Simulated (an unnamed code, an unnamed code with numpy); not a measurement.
# NaCoO2: photoexcited carriers and the lattice, part 2 of 2

What does a dense electron–hole plasma do to the lattice of NaCoO2? The cell was relaxed beforehand at this level; its volume lies 4.0 % under that of the starting entry.

unnamed code; DFT LDA, scalar-relativistic, plane waves, PAW.

So far. Step 3 (Ground state, excited electrons 0 e/cell): At this level the gap is 0.84 eV on the k-mesh of the self-consistent run, which can miss the band edges. The relaxed cell has a = 2.858, c = 15.067 Å (conventional setting).

## (4) Phonons, excited electrons 0 e/cell

Small displacements give forces, and their differences give the force constants; the supercell sets the range that they can have.

input.yaml

```yaml
crystal:
  lattice:
    - [1.4288296944, 0.8249353712, 5.0223003715]
    - [-1.4288296944, 0.8249353712, 5.0223003715]
    - [0.0, -1.6498702548, 5.0223004516]
  atoms:
    - { symbol: Na, position: [1.0, 0.0, 0.0] }
    - { symbol: Co, position: [0.5, 0.5, 0.5] }
    - { symbol: O, position: [0.2296013412, 0.2296013412, 0.2296013412] }
    - { symbol: O, position: [0.7703986588, 0.7703986588, 0.7703986588] }
kpoints:
  mp_grid: { grid: [15, 15, 15] }
hamiltonian:
  xc: lda
scf:
  occupations: { method: fermi_dirac, width: 0.1 }
  n_extra_bands: 10
output:
  eigenvalues: true
phonons:
  method: fd
  supercell: [1, 1, 1]
```

Run with:

```
dft run input.yaml --threads 4 --pin off --max-ram 8192MiB --backend cpu --events-out ev --progress --plain --runs-dir out
```

Numbers of over 12 decimals in the logs are rounded to 6 here.

What it wrote:

```text
[...]
Crystal: 4 atoms, lattice volume = 35.518 Å³
Basis set: ecut = 420 eV, 689 PW (Γ)
Bands: 29, of which v1, the nominal top of the filled ones, is band 19 counted from 1 (18 counted from 0)
Symmetry: 12 space group operations
k-points: 344 of 3375
[...]
SCF iter   1: F=—  HF=-7640.575016 eV  |F-HF|=—  |Δ(HF+E_count)|=         —  Δρ=2.47e-2  dr2=1.74e-1  ethr=1.77e-3  ⟨swp⟩=5.6  Hψ=41622  notcnv=0  defer=302
[...]
SCF iter  10: F=-7640.528367 eV  HF=-7640.528367 eV  |F-HF|=1.00e-11  |Δ(HF+E_count)|=  1.91e-11  Δρ=2.93e-7  dr2=1.45e-11  ethr=1.00e-12  ⟨swp⟩=8.6  Hψ=42974  notcnv=0
SCF 1 converged in 10 iterations: F = -7640.528367 eV  dr2 = 1.45e-11
[...]
Symmetry: 2 space group operations
k-points: 904 of 3375 (time reversal used)
[...]
SCF iter   9: F=-7640.528353 eV  HF=-7640.528353 eV  |F-HF|=4.55e-12  |Δ(HF+E_count)|=  2.73e-12  Δρ=5.02e-8  dr2=5.72e-13  ethr=1.00e-12  ⟨swp⟩=4.1  Hψ=100559  notcnv=0
SCF 2 converged in 9 iterations: F = -7640.528353 eV  dr2 = 5.72e-13
[...]
SCF iter   8: F=-7640.528293 eV  HF=-7640.528293 eV  |F-HF|=9.09e-13  |Δ(HF+E_count)|=  4.55e-12  Δρ=1.89e-7  dr2=4.35e-12  ethr=1.00e-12  ⟨swp⟩=4.9  Hψ=108178  notcnv=0
SCF 3 converged in 8 iterations: F = -7640.528293 eV  dr2 = 4.35e-12
[...]
SCF iter   9: F=-7640.528322 eV  HF=-7640.528322 eV  |F-HF|=3.64e-12  |Δ(HF+E_count)|=  4.55e-12  Δρ=8.98e-8  dr2=1.58e-12  ethr=1.00e-12  ⟨swp⟩=5.0  Hψ=89618  notcnv=0
SCF 4 converged in 9 iterations: F = -7640.528322 eV  dr2 = 1.58e-12
[...]
SCF iter   6: F=-7640.528320 eV  HF=-7640.528320 eV  |F-HF|=2.73e-12  |Δ(HF+E_count)|=  9.09e-13  Δρ=1.06e-7  dr2=4.93e-13  ethr=1.00e-12  ⟨swp⟩=5.0  Hψ=84981  notcnv=0
SCF 5 converged in 6 iterations: F = -7640.528320 eV  dr2 = 4.93e-13
SCF converged after 10 iterations
Free energy (F): -7640.528367 eV
[...]
Internal energy: -7640.525155 eV  (E = F + TS)
E sigma→0 (E₀):  -7640.526761 eV
Entropy (-TS):   -0.003212 eV (-0.803 meV/atom)
Fermi energy:    12.043903 eV
[...]
--- Forces (eV/Å), atoms counted from 1 ---
  atom   1  Na    -0.00000000    -0.00000000     0.00000000
  atom   2  Co    -0.00000000    -0.00000000     0.00000000
  atom   3  O      0.00000000     0.00000000     0.00058170
  atom   4  O      0.00000000    -0.00000000    -0.00058170
  max |Σ_I F_I| component: 2.31e-18 eV/Å
--- Band table (eV; the first three rows and the last of 344) ---
  k-point 0: bands = [... 15 lower, 9.0771, 10.2221, 10.2221, 11.3678, 13.5654, 13.5654, 15.4761, 19.5114, ... 6 higher]
  k-point 1: bands = [... 15 lower, 8.9373, 10.3451, 10.3809, 11.3834, 13.4290, 13.5305, 15.6731, 19.7104, ... 6 higher]
  k-point 2: bands = [... 15 lower, 9.0363, 10.4973, 10.6699, 11.4158, 13.0936, 13.4457, 16.2042, 20.1877, ... 6 higher]
  k-point 343: bands = [... 15 lower, 8.8363, 10.3283, 10.3771, 11.5210, 13.4436, 13.5815, 17.2622, 18.9943, ... 6 higher]
--- Phonons: 4 displaced members + reference (amplitude 0.0025 Å, Σ member SCF iterations 32) ---
  symmetry images taken by strict's conditions (phonons.symmetry_images: auto; settled by no image being taken that strict refuses)
  ASR residual: 1.480e-3 → 0.000e0 eV/Å²; symmetrization residual: 1.429e-4 eV/Å²
  largest component of a force at the reference: 5.8e-4 eV/Å
  ASR residual per site (eV/Å²): 2.11e-4 1.48e-3 5.68e-5 5.68e-5
  Γ frequencies (cm⁻¹): 0.00 0.00 0.00 210.13 210.13 316.25 488.05 488.05 562.76 564.95 564.95 595.94
  density of states and harmonic sums: on the 25×25×25 q-mesh, interpolated from the force constants of a 1×1×1 supercell (no non-analytic term)
  largest difference from the sums on the solved wave vectors: F 3.22e-1 eV, S 5.81e-4 and C_V 2.58e-4 eV/K
  zero-point energy: 0.281305 eV/cell   skipped modes (ω ≤ 0): 3   left out of the sums: 1.60e-5 of the cell's modes: C_V's classical limit lies that fraction below 3 k_B per atom; for a crystal, a wire or a layer, F and S can be off by more, and a phonons.interpolated_qmesh denser along its periods is the remedy for the sampling
```

Wall time 74 s (4 threads of Arm Neoverse V2, shared host); peak memory 1.1 GiB.

This step gave:

```yaml
point_group: -3m
```

## (5) Self-consistent run, excited carriers

Changes to input.yaml since step 4:

```diff
@@ -15,8 +15,8 @@
 scf:
-  occupations: { method: fermi_dirac, width: 0.1 }
+  occupations: { method: fermi_dirac, width: 0.1, conduction_electrons: 0.08 }
   n_extra_bands: 10
 output:
+  forces: true
+  stress: true
   eigenvalues: true
-phonons:
-  method: fd
-  supercell: [1, 1, 1]
+  populations: true
```

What it wrote:

```text
[...]
Crystal: 4 atoms, lattice volume = 35.518 Å³
Basis set: ecut = 420 eV, 689 PW (Γ), FFT grids on a1−a3, a2−a3, a3
Bands: 30, of which v1, the nominal top of the filled ones, is band 19 counted from 1 (18 counted from 0)
Symmetry: 12 space group operations
[...]
k-points: 344 of 3375
[...]
k-point 2: bands = [... 15 lower, 9.0371, 10.4814, 10.6570, 11.3802, 13.0936, 13.4453, 16.2037, 20.1805, ... 7 higher]
  k-point 343: bands = [... 15 lower, 8.8360, 10.3122, 10.3616, 11.4860, 13.4437, 13.5817, 17.2613, 18.9903, ... 7 higher]
--- Löwdin populations: 4 sites ---
  site symbol       q [e]
     0     Na      8.2689
     1     Co     15.9994
     2      O      6.7896
     3      O      6.7896
  spilling = 0.004011 (of n_electrons = 38.000000)
[key lines of the parts left out:]
SCF converged after 14 iterations
Free energy (F): -7640.485023 eV
Fermi energy:    12.035622 (holes 11.652433, electrons 12.418811) eV
P = ⅓ Tr σ = 0.9016 GPa (9.016 kbar)
```

It took 6.4 s on 4 threads; peak memory 0.47 GiB.

## (6) Phonons, excited electrons 0.08 e/cell

Changes to input.yaml since step 5:

```diff
@@ -18,5 +18,5 @@
 output:
-  forces: true
-  stress: true
   eigenvalues: true
-  populations: true
+phonons:
+  method: fd
+  supercell: [1, 1, 1]
```

What it wrote:

```text
[...]
Crystal: 4 atoms, lattice volume = 35.518 Å³
Basis set: ecut = 420 eV, 689 PW (Γ)
Bands: 30, of which v1, the nominal top of the filled ones, is band 19 counted from 1 (18 counted from 0)
Symmetry: 12 space group operations
k-points: 344 of 3375
[...]
SCF iter   1: F=—  HF=-7643.503242 eV  |F-HF|=—  |Δ(HF+E_count)|=         —  Δρ=2.84e-1  dr2=2.12e1  ethr=3.10e-3  ⟨swp⟩=5.5  Hψ=42900  notcnv=0  defer=246
[...]
k-point 2: bands = [... 15 lower, 9.0371, 10.4812, 10.6568, 11.3801, 13.0935, 13.4452, 16.2038, 20.1805, ... 7 higher]
  k-point 343: bands = [... 15 lower, 8.8361, 10.3121, 10.3615, 11.4858, 13.4436, 13.5817, 17.2613, 18.9903, ... 7 higher]
[...]
ASR residual: 1.241e-3 → 0.000e0 eV/Å²; symmetrization residual: 1.247e-4 eV/Å²
  largest component of a force at the reference: 2.9e-2 eV/Å
  ASR residual per site (eV/Å²): 2.23e-4 1.24e-3 6.91e-5 6.91e-5
[...]
[key lines of the parts left out:]
SCF converged after 16 iterations
Free energy (F): -7640.485025 eV
Fermi energy:    12.035512 (holes 11.652316, electrons 12.418708) eV
```

Wall time 66 s (4 threads); peak memory 1.2 GiB.

## (7) Self-consistent run, excited carriers

input.yaml, the sections that differ from step 6:

```yaml
scf:
  occupations: { method: fermi_dirac, width: 0.1, conduction_electrons: 0.24 }
  n_extra_bands: 10
output:
  forces: true
  stress: true
  eigenvalues: true
  populations: true
# crystal, kpoints, hamiltonian: as in step 6
# phonons: removed
```

What it wrote:

```text
[...]
Crystal: 4 atoms, lattice volume = 35.518 Å³
Basis set: ecut = 420 eV, 689 PW (Γ), FFT grids on a1−a3, a2−a3, a3
Bands: 30, of which v1, the nominal top of the filled ones, is band 19 counted from 1 (18 counted from 0)
Symmetry: 12 space group operations
[...]
k-points: 344 of 3375
[...]
k-point 2: bands = [... 15 lower, 9.0419, 10.4453, 10.6259, 11.3170, 13.0908, 13.4425, 16.2052, 20.1685, ... 7 higher]
  k-point 343: bands = [... 15 lower, 8.8369, 10.2751, 10.3257, 11.4240, 13.4415, 13.5800, 17.2630, 18.9840, ... 7 higher]
--- Löwdin populations: 4 sites ---
  site symbol       q [e]
     0     Na      8.2736
     1     Co     15.9839
     2      O      6.7947
     3      O      6.7947
  spilling = 0.004030 (of n_electrons = 38.000000)
[key lines of the parts left out:]
SCF converged after 12 iterations
Free energy (F): -7640.333109 eV
Fermi energy:    12.018843 (holes 11.474210, electrons 12.563476) eV
P = ⅓ Tr σ = 2.8073 GPa (28.073 kbar)
```

Wall time 6.1 s (4 threads); peak memory 0.51 GiB.

Forces of up to 0.11 eV/Å remain, so this geometry is not at rest at this level.

## (8) Phonons, excited electrons 0.24 e/cell

Changes to input.yaml since step 7:

```diff
@@ -18,5 +18,5 @@
 output:
-  forces: true
-  stress: true
   eigenvalues: true
-  populations: true
+phonons:
+  method: fd
+  supercell: [1, 1, 1]
```

What it wrote:

```text
[...]
Crystal: 4 atoms, lattice volume = 35.518 Å³
Basis set: ecut = 420 eV, 689 PW (Γ)
Bands: 30, of which v1, the nominal top of the filled ones, is band 19 counted from 1 (18 counted from 0)
Symmetry: 12 space group operations
k-points: 344 of 3375
[...]
SCF iter   1: F=—  HF=-7643.324746 eV  |F-HF|=—  |Δ(HF+E_count)|=         —  Δρ=2.90e-1  dr2=2.23e1  ethr=3.10e-3  ⟨swp⟩=5.5  Hψ=42900  notcnv=0  defer=246
[...]
k-point 2: bands = [... 15 lower, 9.0418, 10.4454, 10.6260, 11.3171, 13.0908, 13.4426, 16.2052, 20.1685, ... 7 higher]
  k-point 343: bands = [... 15 lower, 8.8369, 10.2752, 10.3258, 11.4240, 13.4416, 13.5800, 17.2630, 18.9840, ... 7 higher]
[...]
ASR residual: 7.995e-4 → 0.000e0 eV/Å²; symmetrization residual: 3.913e-4 eV/Å²
  largest component of a force at the reference: 1.1e-1 eV/Å
  ASR residual per site (eV/Å²): 8.00e-4 3.24e-4 8.89e-5 8.89e-5
[...]
[key lines of the parts left out:]
SCF converged after 16 iterations
Free energy (F): -7640.333111 eV
Fermi energy:    12.018913 (holes 11.474289, electrons 12.563536) eV
```

Wall time 73 s (4 threads); peak memory 1.1 GiB; 4.7 min of CPU time.

## (9) Self-consistent run, excited carriers

input.yaml, the sections that differ from step 8:

```yaml
scf:
  occupations: { method: fermi_dirac, width: 0.1, conduction_electrons: 0.6 }
  n_extra_bands: 10
output:
  forces: true
  stress: true
  eigenvalues: true
  populations: true
# crystal, kpoints, hamiltonian: as in step 8
# phonons: removed
```

What it wrote:

```text
[...]
Crystal: 4 atoms, lattice volume = 35.518 Å³
Basis set: ecut = 420 eV, 689 PW (Γ), FFT grids on a1−a3, a2−a3, a3
Bands: 30, of which v1, the nominal top of the filled ones, is band 19 counted from 1 (18 counted from 0)
Symmetry: 12 space group operations
[...]
k-points: 344 of 3375
[...]
k-point 2: bands = [... 15 lower, 9.0630, 10.3613, 10.5500, 11.2061, 13.0800, 13.4345, 16.2142, 20.1500, ... 7 higher]
  k-point 343: bands = [... 15 lower, 8.8436, 10.1867, 10.2396, 11.3160, 13.4333, 13.5728, 17.2755, 18.9761, ... 7 higher]
--- Löwdin populations: 4 sites ---
  site symbol       q [e]
     0     Na      8.2807
     1     Co     15.9477
     2      O      6.8080
     3      O      6.8080
  spilling = 0.004092 (of n_electrons = 38.000000)
[key lines of the parts left out:]
SCF converged after 13 iterations
Free energy (F): -7639.868956 eV
Fermi energy:    11.981841 (holes 11.254395, electrons 12.709287) eV
P = ⅓ Tr σ = 7.3358 GPa (73.358 kbar)
```

Run time: 6.1 s. Hardware: 4 threads; peak memory 0.48 GiB.

## (10) Phonons, excited electrons 0.6 e/cell

Changes to input.yaml since step 9:

```diff
@@ -18,5 +18,5 @@
 output:
-  forces: true
-  stress: true
   eigenvalues: true
-  populations: true
+phonons:
+  method: fd
+  supercell: [1, 1, 1]
```

What it wrote:

```text
[...]
Crystal: 4 atoms, lattice volume = 35.518 Å³
Basis set: ecut = 420 eV, 689 PW (Γ)
Bands: 30, of which v1, the nominal top of the filled ones, is band 19 counted from 1 (18 counted from 0)
Symmetry: 12 space group operations
k-points: 344 of 3375
[...]
SCF iter   1: F=—  HF=-7642.798922 eV  |F-HF|=—  |Δ(HF+E_count)|=         —  Δρ=3.03e-1  dr2=2.45e1  ethr=3.10e-3  ⟨swp⟩=5.5  Hψ=42900  notcnv=0  defer=246
[...]
k-point 2: bands = [... 15 lower, 9.0629, 10.3613, 10.5500, 11.2061, 13.0801, 13.4345, 16.2142, 20.1500, ... 7 higher]
  k-point 343: bands = [... 15 lower, 8.8436, 10.1868, 10.2396, 11.3161, 13.4333, 13.5728, 17.2755, 18.9761, ... 7 higher]
[...]
ASR residual: 2.010e-4 → 0.000e0 eV/Å²; symmetrization residual: 1.301e-4 eV/Å²
  largest component of a force at the reference: 3.8e-1 eV/Å
  ASR residual per site (eV/Å²): 1.04e-5 2.01e-4 7.04e-5 7.04e-5
[...]
[key lines of the parts left out:]
SCF converged after 16 iterations
Free energy (F): -7639.868958 eV
Fermi energy:    11.981858 (holes 11.254414, electrons 12.709302) eV
```

Elapsed: 81 s, on 4 threads; peak memory 1.2 GiB; 5.3 min of CPU time.

## (11) The series

This step: DFT LDA, scalar-relativistic, plane waves, PAW (unnamed code with numpy post-processing).

At the cell of the ground state; adiabatic phonons, no LO-TO term. Series, by row:

| x electrons a cell held in the conduction bands (e/cell) | carriers (cm^-3) | pressure change (GPa) | gap between the band sets (eV) | Fermi level - valence top (eV) | largest force component (eV/Å) | highest Γ mode (cm⁻¹) | lowest optical Γ mode (cm⁻¹) | lowest mode off Γ (cm⁻¹) |
| --- | --- | --- | --- | --- | --- | --- | --- | --- |
| 0 | 0 | 0.026 | 0.8366 | - | 6.00e-4 | 595.9 | 210.1 | - |
| 0.08 | 2.25e21 | 0.903 | 0.8672 | - | 0.0286 | 589.2 | 210.4 | - |
| 0.24 | 6.76e21 | 2.808 | 0.9193 | - | 0.1131 | 577.8 | 210.7 | - |
| 0.6 | 1.69e22 | 7.337 | 1.006 | - | 0.3764 | 560.1 | 210.9 | - |

Frequency against x electrons a cell held in the conduction bands:

| x electrons a cell held in the conduction bands (e/cell) | highest Γ mode (cm⁻¹) | lowest optical Γ mode (cm⁻¹) |
| --- | --- | --- |
| 0.000 | 596 | 210 |
| 0.080 | 589 | 210 |
| 0.240 | 578 | 211 |
| 0.600 | 560 | 211 |

## (12) Outcome

| Item | Value |
| --- | --- |
| x electrons a cell held in the conduction bands (e/cell), first and last | 0 and 0.6 |
| carriers (cm^-3), first and last | 0 and 1.69e22 |
| pressure change (GPa), first and last | 0.026 and 7.337 |
| gap between the band sets (eV), first and last | 0.8366 and 1.006 |
| largest force component (eV/Å), first and last | 6.00e-4 and 0.3764 |
| highest Γ mode (cm⁻¹), first and last | 595.9 and 560.1 |
| lowest optical Γ mode (cm⁻¹), first and last | 210.1 and 210.9 |

In words: With 0.6 excited electrons a cell the highest zone-centre frequency falls by 6.0 %. The highest zone-centre frequency goes from 596 to 560 cm⁻¹ at the last point. At the last point the carriers raise the mean pressure on the clamped cell by 7.3 GPa. Frequencies are ranked by size, not followed by pattern, so where modes cross a single mode can soften far more than these figures show. In the members of the series only the zone centre was solved for the phonons. The ions stay at their ground-state places. The gap column is the Kohn–Sham value and leaves out the change in screened exchange among the carriers. Electrons and holes keep separate Fermi levels, as after a light pulse and before recombination. The run has no spin, although the cell holds d or f elements that can carry moments.

[Launcher and loader lines and one remark on files are left out of these logs.]

[Logs are printed without paths, hosts, clocks, repeated set-up lines and the standing remarks that a program may print on its own settings, such as how far it seeks lower states.]

[Hosts, paths, dates, database ids (printed as entryN), source tags and the programs' standing remarks are cut or masked in the printed files.]
